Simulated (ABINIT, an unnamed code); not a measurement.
**Lattice dynamics of NbC (Niobocarbide) in two programs**

How does NbC (Niobocarbide) vibrate, and is this structure a minimum?

Method: DFT PBE, scalar-relativistic, plane waves, PseudoDojo norm-conserving pseudopotentials, in ABINIT 10.8.3.

This is a report of a sequence of runs, with most program output left out.

## 1. Starting point

It takes space group Fm-3m (No. 225, cubic). Conventional cell: a = 4.469 Å, b = 4.469 Å, c = 4.469 Å, α = 90.00°, β = 90.00°, γ = 90.00°. Nearest to Nb lie 6 C at 2.23 Å. C has 6 Nb at 2.23 Å nearest. Farther neighbours are not listed.

As a file:

```cif
data_structure
_symmetry_space_group_name_H-M 'Fm-3m'
_symmetry_Int_Tables_number 225
_cell_length_a 4.4691
_cell_length_b 4.4691
_cell_length_c 4.4691
_cell_angle_alpha 90.000
_cell_angle_beta 90.000
_cell_angle_gamma 90.000
_cell_volume 89.26
loop_
_atom_site_label
_atom_site_type_symbol
_atom_site_symmetry_multiplicity
_atom_site_Wyckoff_symbol
_atom_site_fract_x
_atom_site_fract_y
_atom_site_fract_z
_atom_site_occupancy
Nb1 Nb 4 a 0.00000 0.00000 0.00000 1
C1 C 4 b 0.50000 0.00000 0.00000 1
```

## 2. A first look

A first run with smearing and empty bands tells whether the crystal has a gap, which decides between fixed occupations and smearing later on.

Input file probe.abi:

```
# ground state
tolvrs 1.0d-08
prtden 1
prtwf 1

# basis, mesh and filling
ecut 37.0
ngkpt 8 8 8
nshiftk 1
shiftk 0.0 0.0 0.0
istwfk *1
occopt 7
tsmear 0.005
nband 15
nstep 100
diemac 9.0
prtebands 0
prtgsr 0

# cell and atoms
acell 5.971781949 5.971781949 5.971781949
rprim 
    0.0 0.7071067812 0.7071067812
    0.7071067812 0.0 0.7071067812
    0.7071067812 0.7071067812 0.0
ntypat 2
znucl 41 6
natom 2
typat 1 2
xred 
    0.0 0.0 0.0
    0.5 0.5 0.5
pp_dirpath "./pseudo"
pseudos "Nb.upf, C.upf"
```

Command:

```bash
> OMP_NUM_THREADS=1 mpirun -n 4 abinit probe.abi > probe.log
```

This step gave:

* volume per atom: 11.16 Å³
* pressure: 2.834 GPa
* gap on the k-mesh: 0 eV

No gap opens on this mesh, so smearing is kept; the printed pressure holds the stress of the finite basis too.

## 3. Relaxation

The harmonic expansion needs vanishing forces, and a free crystal bears no stress, so cell and atoms are brought to rest. Stress is more sensitive to the basis than forces are: the last 3 Ha under the cutoff are smoothed with ecutsm, and the cutoff is raised above that of the later runs.

Input file relax.abi:

```
# relaxation
ionmov 2
optcell 2
dilatmx 1.08
ntime 40
tolmxf 1.0d-05
tolvrs 1.0d-14
prtwf 0
prtden 0
chksymtnons 0

# basis, mesh and filling
ecut 46.0
ecutsm 3.0
ngkpt 10 10 10
nshiftk 1
shiftk 0.0 0.0 0.0
istwfk *1
occopt 7
tsmear 0.01
nband 15
nstep 100
diemac 1000000.0
prtebands 0
prtgsr 0

# cell and atoms
acell 5.971781949 5.971781949 5.971781949
rprim 
    0.0 0.7071067812 0.7071067812
    0.7071067812 0.0 0.7071067812
    0.7071067812 0.7071067812 0.0
ntypat 2
znucl 41 6
natom 2
typat 1 2
xred 
    0.0 0.0 0.0
    0.5 0.5 0.5
pp_dirpath "./pseudo"
pseudos "Nb.upf, C.upf"
```

Command:

```bash
> OMP_NUM_THREADS=1 mpirun -n 4 abinit relax.abi > relax.log
```

Relaxation path:

```csv
step,energy less that of the first step (eV),largest force (eV/Å),volume (Å³)
1,0.0000,0.0000,22.32
2,-0.0028,0.0000,22.56
3,-0.0028,0.0000,22.57
4,-0.0028,0.0000,22.57
```

```csv
"conventional cell, symmetrised",before,after,change
a (Å),4.469,4.486,+0.4 %
b (Å),4.469,4.486,+0.4 %
c (Å),4.469,4.486,+0.4 %
volume (Å³/atom),11.16,11.29,+1.2 %
```

The relaxed structure:

```xyz
2
Lattice="0.0000 2.2431 2.2431 2.2431 0.0000 2.2431 2.2431 2.2431 0.0000" Properties=species:S:1:pos:R:3 pbc="T T T"
Nb    0.0000    0.0000    0.0000
C     2.2431    2.2431    2.2431
```

This step gave:

| Quantity | Value |
| --- | --- |
| volume per atom | 11.29 Å³ |
| pressure | 2.88e-6 GPa |

The volume changes by +1.2 % in this run and stands +1.2 % from the first cell.

## 4. Ground state

The response is built on these wavefunctions, so the potential is converged far more tightly than an energy would need. Smearing stays on, as the first look found no gap above 0.3 eV.

Input file gs.abi:

```
# ground state
tolvrs 1.0d-16
prtden 1
prtwf 1

# basis, mesh and filling
ecut 37.0
ngkpt 10 10 10
nshiftk 1
shiftk 0.0 0.0 0.0
istwfk *1
occopt 7
tsmear 0.01
nband 15
nstep 100
diemac 1000000.0
prtebands 0
prtgsr 0

# cell and atoms
acell 5.994742555 5.994742555 5.994742555
rprim 
    0.0 0.7071067812 0.7071067812
    0.7071067812 0.0 0.7071067812
    0.7071067812 0.7071067812 0.0
ntypat 2
znucl 41 6
natom 2
typat 1 2
xred 
    0.0 0.0 0.0
    0.5 0.5 0.5
pp_dirpath "./pseudo"
pseudos "Nb.upf, C.upf"
```

Command:

```bash
> OMP_NUM_THREADS=1 mpirun -n 4 abinit gs.abi > gs.log
```

Read from the output:

- pressure: -0.7454 GPa

The cell stands at -0.75 GPa: the relaxation ran with a smoothed and higher cutoff, and the difference is a stress of the finite basis.

## 5. Linear response at Γ

At q = 0 one unit cell holds all displacements. The response is solved for single atoms along the cell's directions, and symmetry skips those that follow from others. The crystal is treated as a metal, which screens a static field, so no field response is asked.

Input file dfpt_gamma.abi:

```

# common to the responses
getwfk_filepath "gso_WFK"
kptopt 2
nqpt 1
qpt 0.0 0.0 0.0
asr 0
chneut 0

# displacements
rfphon 1
rfatpol 1 2
rfdir 1 1 1
tolvrs 1.0d-10
prtwf 0
prtpot 1

# basis, mesh and filling
ecut 37.0
ngkpt 10 10 10
nshiftk 1
shiftk 0.0 0.0 0.0
istwfk *1
occopt 7
tsmear 0.01
nband 15
nstep 100
diemac 1000000.0
prtebands 0
prtgsr 0

# cell and atoms
acell 5.994742555 5.994742555 5.994742555
rprim 
    0.0 0.7071067812 0.7071067812
    0.7071067812 0.0 0.7071067812
    0.7071067812 0.7071067812 0.0
ntypat 2
znucl 41 6
natom 2
typat 1 2
xred 
    0.0 0.0 0.0
    0.5 0.5 0.5
pp_dirpath "./pseudo"
pseudos "Nb.upf, C.upf"
```

Command:

```bash
> OMP_NUM_THREADS=1 mpirun -n 4 abinit dfpt_gamma.abi > dfpt_gamma.log
```

Read from the output:

* largest acoustic frequency at the zone centre before the sum rule: 6.51 cm⁻¹
* highest optical zone-centre mode (no LO-TO term): 518.2 cm⁻¹
* lowest optical zone-centre mode: 518.2 cm⁻¹

The acoustic modes at Γ come out as far as 6.5 cm⁻¹ from zero, where they should vanish, a small numerical error.

## 6. Phonons on a q mesh

Linear response treats each wavevector of the 2×2×2 mesh in the unit cell; the first-order potentials are kept for the electron-phonon matrix elements.

Input file dfpt_q.abi:

```
ndtset 2

# wavevectors
qpt1 0.5 0.0 0.0
qpt2 0.5 0.5 0.0

# displacements
getwfk_filepath "gso_WFK"
getwfq_filepath "gso_WFK"
kptopt 3
nqpt 1
rfphon 1
rfatpol 1 2
rfdir 1 1 1
tolvrs 1.0d-10
prtwf 0
prtpot 1

# basis, mesh and filling
ecut 37.0
ngkpt 10 10 10
nshiftk 1
shiftk 0.0 0.0 0.0
istwfk *1
occopt 7
tsmear 0.01
nband 15
nstep 100
diemac 1000000.0
prtebands 0
prtgsr 0

# cell and atoms
acell 5.994742555 5.994742555 5.994742555
rprim 
    0.0 0.7071067812 0.7071067812
    0.7071067812 0.0 0.7071067812
    0.7071067812 0.7071067812 0.0
ntypat 2
znucl 41 6
natom 2
typat 1 2
xred 
    0.0 0.0 0.0
    0.5 0.5 0.5
pp_dirpath "./pseudo"
pseudos "Nb.upf, C.upf"
```

Command:

```bash
> OMP_NUM_THREADS=1 mpirun -n 4 abinit dfpt_q.abi > dfpt_q.log
```

Numbers from this step:

| Property | Result |
| --- | --- |
| lowest mode on the q mesh (acoustic ones at the zone centre apart) | 105.5 cm⁻¹ |

Frequencies (cm⁻¹) before the sum rule at the irreducible wavevectors but Γ, which is solved apart; negative means imaginary. Frequencies by wavevector:

```csv
q (fractions),star,mode 1,mode 2,mode 3,mode 4,mode 5,mode 6
0.5 0 0,4,105.5,105.5,158.6,580.1,580.1,644.2
0.5 0.5 0,3,203.6,203.6,235.6,535.9,535.9,578.5
```

## 7. Dispersion

anaddb transforms the dynamical matrices to force constants and back along the path; points of the mesh come back as solved, but for the sum rule and, in polar crystals, the LO-TO term at Γ; the rest is interpolation.

Input file anaddb.abi:

```
ddb_filepath "all_DDB"
output_file "anaddb.abo"
outdata_prefix "anaddb"
ifcflag 1
ngqpt 2 2 2
nqshft 1
q1shft 0.0 0.0 0.0
asr 1
chneut 0
dipdip 0
dipquad 0
quadquad 0
enunit 0
eivec 0
nph1l 62
qph1l 
    0.0 0.0 0.0 1.0
    0.05 0.0 0.05 1.0
    0.1 0.0 0.1 1.0
    0.15 0.0 0.15 1.0
    0.2 0.0 0.2 1.0
    0.25 0.0 0.25 1.0
    0.3 0.0 0.3 1.0
    0.35 0.0 0.35 1.0
    0.4 0.0 0.4 1.0
    0.45 0.0 0.45 1.0
    0.5 0.0 0.5 1.0
    0.5125 0.025 0.5125 1.0
    0.525 0.05 0.525 1.0
    0.5375 0.075 0.5375 1.0
    0.55 0.1 0.55 1.0
    0.5625 0.125 0.5625 1.0
    0.575 0.15 0.575 1.0
    0.5875 0.175 0.5875 1.0
    0.6 0.2 0.6 1.0
    0.6125 0.225 0.6125 1.0
    0.625 0.25 0.625 1.0
    0.375 0.375 0.75 1.0
    0.3375 0.3375 0.675 1.0
    0.3 0.3 0.6 1.0
    0.2625 0.2625 0.525 1.0
    0.225 0.225 0.45 1.0
    0.1875 0.1875 0.375 1.0
    0.15 0.15 0.3 1.0
    0.1125 0.1125 0.225 1.0
    0.075 0.075 0.15 1.0
    0.0375 0.0375 0.075 1.0
    0.0 0.0 0.0 1.0
    0.05 0.05 0.05 1.0
    0.1 0.1 0.1 1.0
    0.15 0.15 0.15 1.0
    0.2 0.2 0.2 1.0
    0.25 0.25 0.25 1.0
    0.3 0.3 0.3 1.0
    0.35 0.35 0.35 1.0
    0.4 0.4 0.4 1.0
    0.45 0.45 0.45 1.0
    0.5 0.5 0.5 1.0
    0.5 0.475 0.525 1.0
    0.5 0.45 0.55 1.0
    0.5 0.425 0.575 1.0
    0.5 0.4 0.6 1.0
    0.5 0.375 0.625 1.0
    0.5 0.35 0.65 1.0
    0.5 0.325 0.675 1.0
    0.5 0.3 0.7 1.0
    0.5 0.275 0.725 1.0
    0.5 0.25 0.75 1.0
    0.5 0.225 0.725 1.0
    0.5 0.2 0.7 1.0
    0.5 0.175 0.675 1.0
    0.5 0.15 0.65 1.0
    0.5 0.125 0.625 1.0
    0.5 0.1 0.6 1.0
    0.5 0.075 0.575 1.0
    0.5 0.05 0.55 1.0
    0.5 0.025 0.525 1.0
    0.5 0.0 0.5 1.0
```

Input file mrgddb.in:

```
all_DDB
merged
3
dfpt_gammao_DDB
dfpt_qo_DS1_DDB
dfpt_qo_DS2_DDB
```

Command:

```bash
> mrgddb < mrgddb.in > mrgddb.log
> OMP_NUM_THREADS=1 anaddb anaddb.abi > anaddb.log
```

Numbers from this step:

```
lowest frequency on the path : 0 cm⁻¹
```

Anaddb. Phonon branches along the path, in cm⁻¹:

```
    point  branch 1  branch 2  branch 3  branch 4  branch 5  branch 6
        Γ         0         0         0       518       518       518
  halfway       122       122       171       548       548       562
        X       204       204       236       536       536       578
  halfway       199       203       227       540       547       582
        U       185       198       205       549       572       589
jump to K       185       198       205       549       572       589
  halfway       108       119       151       548       568       587
        Γ         0         0         0       518       518       518
  halfway        93        93       130       547       547       581
        L       105       105       159       580       580       644
  halfway       154       160       183       565       580       615
        W       196       199       199       554       580       580
  halfway       198       200       221       545       554       583
        X       204       204       236       536       536       578
```

All branches are real along the path.

## 8. Density of states

Sums over the zone need many more wavevectors than were solved, so the interpolation is sampled on a dense mesh.

Input file anaddb.abi:

```
ddb_filepath "all_DDB"
output_file "anaddb.abo"
outdata_prefix "anaddb"
ifcflag 1
ngqpt 2 2 2
nqshft 1
q1shft 0.0 0.0 0.0
asr 1
chneut 0
dipdip 0
dipquad 0
quadquad 0
prtdos 2
ng2qpt 17 17 17
dosdeltae 4.5563e-06
ntemper 11
temperinc 100.0
tempermin 0.0
```

Command:

```bash
> OMP_NUM_THREADS=1 anaddb anaddb.abi > anaddb.log
```

Read from the output:

* share of modes beyond 3i cm⁻¹ on the dense interpolated mesh: 0

The phonon density of states has structure finer than the step of the table below, so its rows give means over 25 cm⁻¹, whole bins alone (the curve runs from -30 to 674 cm⁻¹). Peaks (cm⁻¹: height): 194.0: 0.0386, 558.0: 0.0669, 578.0: 0.0554.

Tetrahedra. The phonon density of states by wavenumber; means over each step:

| wavenumber (cm⁻¹) | phonon density of states (1/cm⁻¹/cell) |
| --- | --- |
| 0 | 2.8e-6 |
| 25 | 2.0e-4 |
| 50 | 0.00112 |
| 75 | 0.00334 |
| 100 | 0.0101 |
| 125 | 0.0192 |
| 150 | 0.0244 |
| 175 | 0.0338 |
| 200 | 0.0243 |
| 225 | 0.00360 |
| 250 | 7.3e-6 |
| 275 | 0 |
| 300 | 0 |
| 325 | 0 |
| 350 | 0 |
| 375 | 0 |
| 400 | 0 |
| 425 | 0 |
| 450 | 0 |
| 475 | 0 |
| 500 | 0 |
| 525 | 0.00393 |
| 550 | 0.0444 |
| 575 | 0.0444 |
| 600 | 0.0206 |
| 625 | 0.00665 |
| 650 | 4.2e-4 |

## 9. A second program

A second program on the same cell, potentials, cutoff and meshes tests the implementation of the phonon response, not its convergence.

This step: DFT PBE, scalar-relativistic, plane waves, PseudoDojo norm-conserving pseudopotentials (unnamed code).

Input file input.yaml:

```yaml
crystal:
  lattice:
    - [0.0, 2.2431415098, 2.2431415098]
    - [2.2431415098, 0.0, 2.2431415098]
    - [2.2431415098, 2.2431415098, 0.0]
  atoms:
    - { symbol: Nb, position: [0.0, 0.0, 0.0] }
    - { symbol: C, position: [0.5, 0.5, 0.5] }
kpoints:
  mp_grid: { grid: [10, 10, 10] }
hamiltonian:
  xc: pbe
  pseudopotentials: { kind: nc, accuracy: standard }
scf:
  occupations: { method: gaussian, width: 0.27211 }
output:
  eigenvalues: true
basis:
  ecutwfc: 1006.821
phonons:
  method: dfpt
  qmesh: [2, 2, 2]
  temperatures: { t_max: 1000, t_step: 50 }
  qpath:
    path:
      - [[0.0, 0.0, 0.0], [0.5, 0.0, 0.5], [0.625, 0.25, 0.625]]
      - [[0.375, 0.375, 0.75], [0.0, 0.0, 0.0], [0.5, 0.5, 0.5], [0.5, 0.25, 0.75], [0.5, 0.0, 0.5]]
    npoints: 10
  electrical_resistivity: { temperatures: [77, 300], mesh: [20, 20, 20] }
```

Command:

```bash
> dft run input.yaml --threads 4 --pin off --max-ram 16384MiB --backend cpu --events-out ev --progress --plain --runs-dir out
```

Elapsed: 52 s, on 4 threads; peak memory 1.2 GiB.

This step gave:

| Item | Value |
| --- | --- |
| sum-rule residual before enforcement | 1.68e-4 eV/Å² |
| highest optical zone-centre mode (no LO-TO term) | 518.0 cm⁻¹ |
| lowest optical zone-centre mode | 518.0 cm⁻¹ |
| lowest mode on the q mesh (acoustic ones at the zone centre apart) | 105.4 cm⁻¹ |

## 10. The two compared: ABINIT PseudoDojo and the unnamed code, PseudoDojo

Numbers from this step:

* root-mean-square difference: 0.11 cm⁻¹
* largest difference: 0.15 cm⁻¹
* root-mean-square difference on the path: 0.1 cm⁻¹
* largest difference on the path: 0.1 cm⁻¹

The 12 of 15 modes that differ most. Frequencies side by side:

| q (reciprocal lattice) | mode | ABINIT PseudoDojo (cm⁻¹) | unnamed code, PseudoDojo (cm⁻¹) |
| --- | --- | --- | --- |
| 0 0 0 | 4 | 518.2 | 518 |
| 0 0 0 | 5 | 518.2 | 518 |
| 0 0 0 | 6 | 518.2 | 518 |
| 0.5 0 0 | 1 | 105.5 | 105.4 |
| 0.5 0 0 | 2 | 105.5 | 105.4 |
| 0.5 0 0 | 3 | 158.6 | 158.6 |
| 0.5 0 0 | 4 | 580.1 | 579.9 |
| 0.5 0 0 | 5 | 580.1 | 579.9 |
| 0.5 0 0 | 6 | 644.2 | 644 |
| 0.5 0.5 0 | 4 | 535.9 | 535.8 |
| 0.5 0.5 0 | 5 | 535.9 | 535.8 |
| 0.5 0.5 0 | 6 | 578.5 | 578.4 |

The interpolated bands of the two lie on top of each other.

At the solved wavevectors the largest difference (acoustic modes at Γ apart) is 0.02 % of the highest mode.

## 11. Outcome

| Property | Result |
| --- | --- |
| space group after relaxation | Fm-3m |
| volume per atom | 11.3 Å³ |
| highest optical zone-centre mode (no LO-TO term) | 518.2 cm⁻¹ |
| q mesh | 2×2×2 |
| lowest mode on the q mesh (acoustic ones at the zone centre apart) | 105.5 cm⁻¹ |
| imaginary modes on the q mesh | none |
| largest difference from the unnamed code, PseudoDojo | 0.15 cm⁻¹ |

**Reading.** NbC (Niobocarbide) is dynamically stable on the 2×2×2 mesh; its spectrum reaches 644 cm⁻¹. At the PBE level the optical modes of NbC (Niobocarbide) at the zone centre lie at 518 cm⁻¹. The base run prints -0.75 GPa, mostly the error of a finite basis; the relaxation, with a smoothed and higher cutoff, had brought the cell to rest. ABINIT PseudoDojo and the unnamed code, PseudoDojo agree to 0.15 cm⁻¹ (0.02 % of the highest mode compared) on all solved modes but the acoustic ones at Γ, without the LO-TO term. These are harmonic frequencies at zero temperature: anharmonic shifts and linewidths and thermal expansion are left out. In a metal the frequencies hang on the k mesh and the smearing, most of all near Kohn anomalies. The runs are without spin polarisation, although the cell has an odd electron count or an open d or f shell, so a magnetic state was not tested. The unnamed code warns that the cutoff lies 10 % under the one recommended for these files; agreement at one cutoff is not convergence. Electron-phonon sums were run after this but are left out, since no second program bore their λ out within 30 %; a λ that a log prints is not taken as a result. The q mesh stands for a supercell only 6.3 Å across, so branches between the solved wavevectors are rough.

[Host names and launcher messages were left out of these logs when they were recorded.]

[Logs are printed without paths, hosts, clocks, repeated set-up lines and the standing remarks that a program may print on its own settings, such as how far it seeks lower states.]

[Hosts, paths, dates, database ids (printed as entryN), source tags and the programs' standing remarks are cut or masked in the printed files.]
